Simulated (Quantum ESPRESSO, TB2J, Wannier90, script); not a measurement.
# MnSe: a test of exchange couplings that could not be completed, part 2 of 2

Aim: exchange couplings of MnSe from a Wannier model, and a test of them on the energies of other orders.

Quantum ESPRESSO, Wannier90 and TB2J; PBE with U = 4 eV on Mn, plane waves, collinear spins.

So far. Step 2 (Collinear state): The run ends ferromagnetic, in the typed pattern.

The database entry behind the starting cell differs from later determinations by our own check (about 0.4 % short), so it need not match the best structure at ambient conditions.

### 7. Couplings by TB2J

Started as:

```
> OMP_NUM_THREADS=1 wann2J.py --posfile POSCAR --efermi 11.6763 --kmesh 7 7 7 --elements Mn --prefix_up w_up --prefix_down w_dn --emin -15.7 --nz 60 --rcut 8 --np 1 --output_path TB2J_results > tb2j.out
```

Numbers of over 12 decimals in the logs are rounded to 6 here.

Output:

```text
TB2J version 0.9.22
Copyright (C) 2018-2026  TB2J group.
This software is distributed with the 2-Clause BSD License, without any warranty. For more details, see the LICENSE file delivered with this software.
Reading atomic structure from file ./POSCAR.
Reading Wannier90 hamiltonian: spin up.
Reading Wannier90 hamiltonian: spin down.
Starting to calculate exchange.
Using CPU for calculation.
starting to prepare eigenvalues and eigenvectors for 343 k-points...
Finished preparing eigenvalues and eigenvectors.
starting to prepare eigenvalues and eigenvectors for 343 k-points...
Finished preparing eigenvalues and eigenvectors.
A gap is found at -15.285427, set emin to it.
Green's function Calculation started.
All calculation finished. The results are in TB2J_results directory.
```

1 MPI rank of Intel Xeon Platinum 8375C at 2.90GHz (Ice Lake), shared host.

The first shells as TB2J gives them (meV; mean, least and largest), not tested:

```
 pair  distance (Å)  pairs     mean    least  largest
Mn-Mn         3.847     12   -0.210   -0.210   -0.210
Mn-Mn         5.440      6    -1.71    -1.71    -1.71
Mn-Mn         6.663     24  -0.0742  -0.0752  -0.0731
```

### 8. Order ferro +

The input, order.in:

```
&control
  calculation = 'scf', prefix = 'w', outdir = './tmp', pseudo_dir = './pseudo'
/
&system
  ibrav = 0, nat = 2, ntyp = 2
  ecutwfc = 82
  occupations = 'smearing', smearing = 'fd', degauss = 0.003675
  nspin = 2
  starting_magnetization(1) = 0.450
/
&electrons
  conv_thr = 1e-07, mixing_beta = 0.25, mixing_mode = 'local-TF', electron_maxstep = 100
/
CELL_PARAMETERS angstrom
 0.00000000 2.72000000 2.72000000
 2.72000000 0.00000000 2.72000000
 2.72000000 2.72000000 0.00000000
ATOMIC_SPECIES
 Mn 1.0 Mn.upf
 Se 1.0 Se.upf
ATOMIC_POSITIONS crystal
 Mn 0.00000000 0.00000000 0.00000000
 Se 0.50000000 0.50000000 0.50000000
K_POINTS automatic
 10 10 10 0 0 0
HUBBARD ortho-atomic
 U Mn-3d 4.0
```

Started as:

```
> OMP_NUM_THREADS=1 mpirun -n 4 pw.x -nk 4 -in order.in > order.out
```

Output:

```text
[excerpt: banner, timings and solver notes left out]
[banner, memory and clock lines left out]
     bravais-lattice index     =            0
     lattice parameter (alat)  =       7.2691  a.u.
     unit-cell volume          =     271.6022 (a.u.)^3
     number of atoms/cell      =            2
     number of atomic types    =            2
     number of electrons       =        31.00
[...]
ewald contribution        =    -265.40478760 Ry
     Hubbard energy            =       0.03867617 Ry
     total magnetization       =     5.00 Bohr mag/cell
     absolute magnetization    =     5.00 Bohr mag/cell
     convergence has been achieved in  13 iterations
     XML data file, charge density, pseudopotentials, collected wavefunctions
                                        0.00s GPU  (    1084 calls)
     Hubbard U routines
     Hubbard U routines
[key lines of the parts left out:]
!    total energy              =    -460.31494213 Ry
the Fermi energy is    11.6010 ev
```

Wall time 30 s (4 MPI ranks).

The run ends ferromagnetic, with a largest moment of 4.57 μB and -0.001 eV an atom from the first run.

### 9. Order antiferro q=(0,1/2,1/2) +−

The input, order.in:

```
&control
  calculation = 'scf', prefix = 'w', outdir = './tmp', pseudo_dir = './pseudo'
/
&system
  ibrav = 0, nat = 4, ntyp = 3
  ecutwfc = 82
  occupations = 'smearing', smearing = 'fd', degauss = 0.003675
  nspin = 2
  starting_magnetization(1) = 0.450
  starting_magnetization(2) = -0.450
/
&electrons
  conv_thr = 1e-07, mixing_beta = 0.25, mixing_mode = 'local-TF', electron_maxstep = 100
/
CELL_PARAMETERS angstrom
 0.00000000 2.72000000 2.72000000
 5.44000000 0.00000000 5.44000000
 5.44000000 2.72000000 2.72000000
ATOMIC_SPECIES
 Mn1 1.0 Mn.upf
 Mn2 1.0 Mn.upf
 Se 1.0 Se.upf
ATOMIC_POSITIONS crystal
 Mn1 0.00000000 0.00000000 0.00000000
 Mn2 0.00000000 0.50000000 0.00000000
 Se 0.50000000 0.00000000 0.50000000
 Se 0.50000000 0.50000000 0.50000000
K_POINTS automatic
 10 10 10 0 0 0
HUBBARD ortho-atomic
 U Mn1-3d 4.0
 U Mn2-3d 4.0
```

Output:

```text
[excerpt: banner, timings and solver notes left out]
[banner, memory and clock lines left out]
     bravais-lattice index     =            0
     lattice parameter (alat)  =       7.2691  a.u.
     unit-cell volume          =     543.2044 (a.u.)^3
     number of atoms/cell      =            4
     number of atomic types    =            3
     number of electrons       =        62.00
[...]
ewald contribution        =    -530.80957520 Ry
     Hubbard energy            =       0.08044401 Ry
     total magnetization       =    -0.00 Bohr mag/cell
     absolute magnetization    =     9.75 Bohr mag/cell
     convergence has been achieved in  15 iterations
     XML data file, charge density, pseudopotentials, collected wavefunctions
                                        0.00s GPU  (    3786 calls)
     Hubbard U routines
     Hubbard U routines
[key lines of the parts left out:]
!    total energy              =    -920.63180841 Ry
the Fermi energy is    11.5545 ev
```

It took 9.2 min on 4 MPI ranks; 37 min of CPU time.

The run ends antiferromagnetic, with a largest moment of 4.55 μB and -0.008 eV an atom from the first run.

### 10. Order antiferro q=(0,0,1/2) +−

This run holds the same structure in another cell (b 7.693 → 3.847 Å, c 6.663 → 7.693 Å, α 30.0 → 60.0°, β 54.7 → 60.0°).

order.in: that of step 9 with these lines changed.

```diff
@@ -16,4 +16,4 @@
  0.00000000 2.72000000 2.72000000
- 5.44000000 0.00000000 5.44000000
- 5.44000000 2.72000000 2.72000000
+ 2.72000000 0.00000000 2.72000000
+ 5.44000000 5.44000000 0.00000000
 ATOMIC_SPECIES
@@ -24,7 +24,7 @@
  Mn1 0.00000000 0.00000000 0.00000000
- Mn2 0.00000000 0.50000000 0.00000000
- Se 0.50000000 0.00000000 0.50000000
- Se 0.50000000 0.50000000 0.50000000
+ Mn2 0.00000000 0.00000000 0.50000000
+ Se 0.50000000 0.50000000 0.25000000
+ Se 0.50000000 0.50000000 0.75000000
 K_POINTS automatic
- 10 10 10 0 0 0
+ 10 10 5 0 0 0
 HUBBARD ortho-atomic
```

Output:

```text
[excerpt: banner, timings and solver notes left out]
[banner, memory and clock lines left out]
     bravais-lattice index     =            0
     lattice parameter (alat)  =       7.2691  a.u.
     unit-cell volume          =     543.2044 (a.u.)^3
     number of atoms/cell      =            4
     number of atomic types    =            3
     number of electrons       =        62.00
[...]
ewald contribution        =    -530.80957520 Ry
     Hubbard energy            =       0.08798935 Ry
     total magnetization       =     0.00 Bohr mag/cell
     absolute magnetization    =     9.50 Bohr mag/cell
     convergence has been achieved in  11 iterations
     XML data file, charge density, pseudopotentials, collected wavefunctions
                                        0.00s GPU  (    1431 calls)
     Hubbard U routines
     Hubbard U routines
[key lines of the parts left out:]
!    total energy              =    -920.63629396 Ry
the Fermi energy is    11.6134 ev
```

Elapsed: 2.3 min, on 4 MPI ranks.

The run ends antiferromagnetic, with a largest moment of 4.48 μB and -0.023 eV an atom from the first run.

### 11. Summary of results

| Quantity | Value |
| --- | --- |
| test of the couplings | not completed |

What this shows: The Wannier model misses the run's bands near the Fermi energy by more than the limits of 50 meV r.m.s. or 400 meV, so its couplings aren't tested.

[Logs and program files are shortened in this print: banners, set-up blocks, solver, clock and traceback lines can be left out without a mark of their own.]

[Logs are printed without paths, hosts, clocks, repeated set-up lines and the standing remarks that a program may print on its own settings, such as how far it seeks lower states.]

[Hosts, paths, dates, database ids (printed as entryN), source tags and the programs' standing remarks are cut or masked in the printed files.]

[Where a cell is said to come from a database of computed structures, the database is the Materials Project.]

[Lattice constants of own cells that a recipe calls measured were typed without a cited source.]

[This study's Quantum ESPRESSO runs used version 7.5.]
